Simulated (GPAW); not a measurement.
# Cost against accuracy in the optics of KTaO3, part 2 of 2

How far do the settings move the optical read-outs of KTaO3?

GPAW 26.7.0; DFT, RPBE, plane-wave PAW (GPAW data sets), scalar-relativistic, RPA, optical limit.

So far, electronic dielectric constant ε∞, mean over x, y and z (by symmetry where fewer were run): step 4 (dielectric function, RPA) 4.73.

### Step 7. Bootstrap kernel with scissors of 1 eV

A long-range kernel whose strength is iterated with ε.

This step: DFT, RPBE, plane-wave PAW (GPAW data sets), scalar-relativistic, linear-response TDDFT with the bootstrap kernel, optical limit (GPAW 26.7.0).

df.py reads:

```python
from gpaw.response.df import DielectricFunction

df = DielectricFunction('full.gpw', frequencies={'type': 'nonlinear', 'domega0': 0.03, 'omega2': 8},
                        ecut=30,
                        eta=0.15,
                        nbands=43,
                        eshift=1,
                        txt='df.txt')
for direction in ['x']:
    df.get_dielectric_function(xc='Bootstrap', direction=direction, filename=f'df_{direction}.csv')
```

Launch:

```
$ OMP_NUM_THREADS=1 python df.py
```

The log of the run:

```text
Using integrator: PointIntegrator
NonLinearFrequencyDescriptor(from 0.000 to 93.938 eV, 535 points)
Nonperiodic BCs:  [False False False]
Using integrator: PointIntegrator
NonLinearFrequencyDescriptor(from 0.000 to 93.938 eV, 535 points)
Nonperiodic BCs:  [False False False]

Calculating chi0 body with:
    Ground state adapter containing:
    Number of spins: 1
    Number of kpoints: 512
    Number of irreducible kpoints: 35
    Number of completely occupied states: 20
    Number of partially occupied states: 20

    Linear response parametrization:
    q_c: [0.0, 0.0, 0.0]
[...]
Calculating chi0 optical extensions with:
    Ground state adapter containing:
    Number of spins: 1
    Number of kpoints: 512
    Number of irreducible kpoints: 35
    Number of completely occupied states: 20
    Number of partially occupied states: 20

    Linear response parametrization:
    Number of frequency points: 535
    Planewave cutoff: 30.0
    Number of bands: 43
    Number of planewaves: 27
    Broadening (eta): 0.15
Integrating chi0 head and wings.

Symmetries of q_c:
    Direct symmetries (Uq -> q): 48
    Indirect symmetries (TUq -> q): 0
In total 48 allowed symmetries.

35 groups of equivalent kpoints. 93.1640625% reduction.

Integral kind: spectral function wings
```

The job ended after 15 s (1 thread of AMD EPYC 7R43, shared host; peak memory 0.26 GiB).

Numbers from this step:

* electronic dielectric constant ε∞, mean over x, y and z (by symmetry where fewer were run): 5.033
* main peak of Im epsilon, first axis: 4.840 eV

The Im ε has structure finer than the step of the table below, so its rows give means over 0.5 eV, whole bins alone (the curve runs from 0 to 15.0 eV). Peaks (eV: height): base run 3.98: 5.67, 5.12: 6.34, 5.97: 5.82, 9.22: 4.29, 10.38: 5.11; bootstrap kernel with scissors of 1 eV 4.84: 10.1, 6.02: 8.39, 6.87: 6.26, 10.17: 4.85.

The runs together. The Im ε by photon energy; means over each step:

```
photon energy (eV)  base run  bootstrap kernel with scissors of 1 eV
               0.5    0.0178                                  0.0150
               1.0    0.0389                                  0.0318
               1.5    0.0694                                  0.0529
               2.0     0.126                                  0.0829
               2.5     0.325                                   0.133
               3.0      1.40                                   0.238
               3.5      1.99                                   0.660
               4.0      4.91                                    2.93
               4.5      2.58                                    4.58
               5.0      5.16                                    7.76
               5.5      3.96                                    3.95
               6.0      5.32                                    7.36
               6.5      2.83                                    4.60
               7.0      1.11                                    5.44
               7.5      1.48                                    2.38
               8.0      2.12                                    1.15
               8.5      2.34                                    1.82
               9.0      3.77                                    2.67
               9.5      3.75                                    3.04
              10.0      3.95                                    4.61
              10.5      4.56                                    3.95
              11.0      2.44                                    4.14
              11.5      1.75                                    3.86
              12.0      1.66                                    2.01
              12.5      1.56                                    1.56
              13.0      1.74                                    1.55
              13.5      1.91                                    1.49
              14.0      1.76                                    1.72
              14.5      1.18                                    1.82
```

ε∞ goes from 4.73 to 5.03 and the main peak goes from 5.12 to 4.84 eV, at about the same cost with the bands' step included (this step alone took 15 s, against 13 s). Kernel and scissors change together here, so their effects are mixed.

### Step 8. ALDA kernel

The adiabatic LDA kernel adds short-range exchange and correlation to the response; in crystals it binds no excitons.

This step: DFT, RPBE, plane-wave PAW (GPAW data sets), scalar-relativistic, linear-response TDDFT with the ALDA kernel, optical limit (GPAW 26.7.0).

df.py reads:

```python
from gpaw.response.df import DielectricFunction

df = DielectricFunction('full.gpw', frequencies={'type': 'nonlinear', 'domega0': 0.03, 'omega2': 8},
                        ecut=30,
                        eta=0.15,
                        nbands=43,
                        txt='df.txt')
for direction in ['x']:
    df.get_dielectric_function(xc='ALDA', direction=direction, filename=f'df_{direction}.csv')
```

Launch:

```
$ OMP_NUM_THREADS=1 python df.py
```

The log of the run:

```text
Using integrator: PointIntegrator
NonLinearFrequencyDescriptor(from 0.000 to 93.938 eV, 535 points)
Nonperiodic BCs:  [False False False]
Using integrator: PointIntegrator
NonLinearFrequencyDescriptor(from 0.000 to 93.938 eV, 535 points)
Nonperiodic BCs:  [False False False]

Calculating chi0 body with:
    Ground state adapter containing:
    Number of spins: 1
    Number of kpoints: 512
    Number of irreducible kpoints: 35
    Number of completely occupied states: 20
    Number of partially occupied states: 20

    Linear response parametrization:
    q_c: [0.0, 0.0, 0.0]
[...]
Calculating chi0 optical extensions with:
    Ground state adapter containing:
    Number of spins: 1
    Number of kpoints: 512
    Number of irreducible kpoints: 35
    Number of completely occupied states: 20
    Number of partially occupied states: 20

    Linear response parametrization:
    Number of frequency points: 535
    Planewave cutoff: 30.0
    Number of bands: 43
    Number of planewaves: 27
    Broadening (eta): 0.15
Integrating chi0 head and wings.

Symmetries of q_c:
    Direct symmetries (Uq -> q): 48
    Indirect symmetries (TUq -> q): 0
In total 48 allowed symmetries.

35 groups of equivalent kpoints. 93.1640625% reduction.

Integral kind: spectral function wings
```

The job ended after 18 s (1 thread; peak memory 0.46 GiB).

Numbers from this step:

```
electronic dielectric constant ε∞, mean over x, y and z (by symmetry where fewer were run) : 4.781
main peak of Im epsilon, first axis                                                        : 5.120 eV
```

The Im ε has structure finer than the step of the table below, so its rows give means over 0.5 eV, whole bins alone (the curve runs from 0 to 15.0 eV). Peaks (eV: height): base run 3.98: 5.67, 5.12: 6.34, 5.97: 5.82, 9.22: 4.29, 10.38: 5.11; ALDA kernel 3.98: 5.74, 5.12: 6.36, 5.97: 5.78, 10.38: 5.09.

The runs together. Table of Im ε by photon energy; means over each step:

```
photon energy (eV)  base run  ALDA kernel
               0.5    0.0178       0.0180
               1.0    0.0389       0.0394
               1.5    0.0694       0.0702
               2.0     0.126        0.128
               2.5     0.325        0.331
               3.0      1.40         1.43
               3.5      1.99         2.03
               4.0      4.91         4.97
               4.5      2.58         2.61
               5.0      5.16         5.20
               5.5      3.96         3.94
               6.0      5.32         5.26
               6.5      2.83         2.72
               7.0      1.11         1.07
               7.5      1.48         1.47
               8.0      2.12         2.11
               8.5      2.34         2.33
               9.0      3.77         3.74
               9.5      3.75         3.71
              10.0      3.95         3.94
              10.5      4.56         4.55
              11.0      2.44         2.46
              11.5      1.75         1.82
              12.0      1.66         1.75
              12.5      1.56         1.66
              13.0      1.74         1.86
              13.5      1.91         2.02
              14.0      1.76         1.84
              14.5      1.18         1.23
```

ε∞ goes from 4.73 to 4.78 and the main peak stays at 5.12 eV, at about the same cost with the bands' step included (this step alone took 18 s, against 13 s).

### Step 9. Runs side by side

Times include the step that made the bands; memory is that of the last step alone.

Times are for 1 thread of AMD EPYC 7R43, shared host. The series side by side:

```
no.                                                 run  electronic dielectric constant ε∞, mean over x, y and z (by symmetry where fewer were run)  main peak of Im epsilon, first axis (eV)  time  memory (GiB)
  1                            dielectric function, RPA                                                                                       4.730                                     5.124  68 s          0.28
  2  long-range kernel, α = 0.5 with scissors of 1.5 eV                                                                                       4.487                                     5.387  69 s          0.26
  3                                  broadening, 0.5 eV                                                                                       4.704                                     5.182  68 s          0.27
  4              bootstrap kernel with scissors of 1 eV                                                                                       5.033                                     4.840  70 s          0.26
  5                                         ALDA kernel                                                                                       4.781                                     5.120  73 s          0.46
```

### Step 10. Results

| Property | Result |
| --- | --- |
| electronic dielectric constant ε∞, mean over x, y and z (by symmetry where fewer were run) (RPA) | 4.73 |
| main peak of Im epsilon, first axis | 5.12 eV |

**Reading.** ε∞ moves most in “bootstrap kernel with scissors of 1 eV” (+6 %), “long-range kernel, α = 0.5 with scissors of 1.5 eV” (-5 %) and “ALDA kernel” (+1 %). It changes by under 1 % in “broadening, 0.5 eV”. On the mesh the gap is 2.22 eV and the least direct gap 2.84 eV, so on this mesh the band edges lie at different points. Across the runs of step 9 the electronic dielectric constant ε∞, mean over x, y and z (by symmetry where fewer were run) runs from 4.49 (long-range kernel, α = 0.5 with scissors of 1.5 eV) to 5.03 (bootstrap kernel with scissors of 1 eV). In the base spectrum excitons and phonon-assisted transitions are missing; RPBE gaps are as a rule too small, which pulls the onset down and ε∞ up. Long-range and bootstrap kernels model the attraction of electron and hole only roughly. Spin-orbit coupling is left out although heavy atoms are present. The sum runs over mesh points, so small or evenly spaced maxima can still be ripples of the mesh. In this version of GPAW the matrix elements of the optical limit are incomplete, which can lower ε − 1 by up to a tenth where first-row anions or d states rule, and shift it by more in d metals.

[Machine, clock and banner lines and Python warnings are left out of the logs.]

[Logs are printed without paths, hosts, clocks, repeated set-up lines and the standing remarks that a program may print on its own settings, such as how far it seeks lower states.]

[Hosts, paths, dates, database ids (printed as entryN), source tags and the programs' standing remarks are cut or masked in the printed files.]
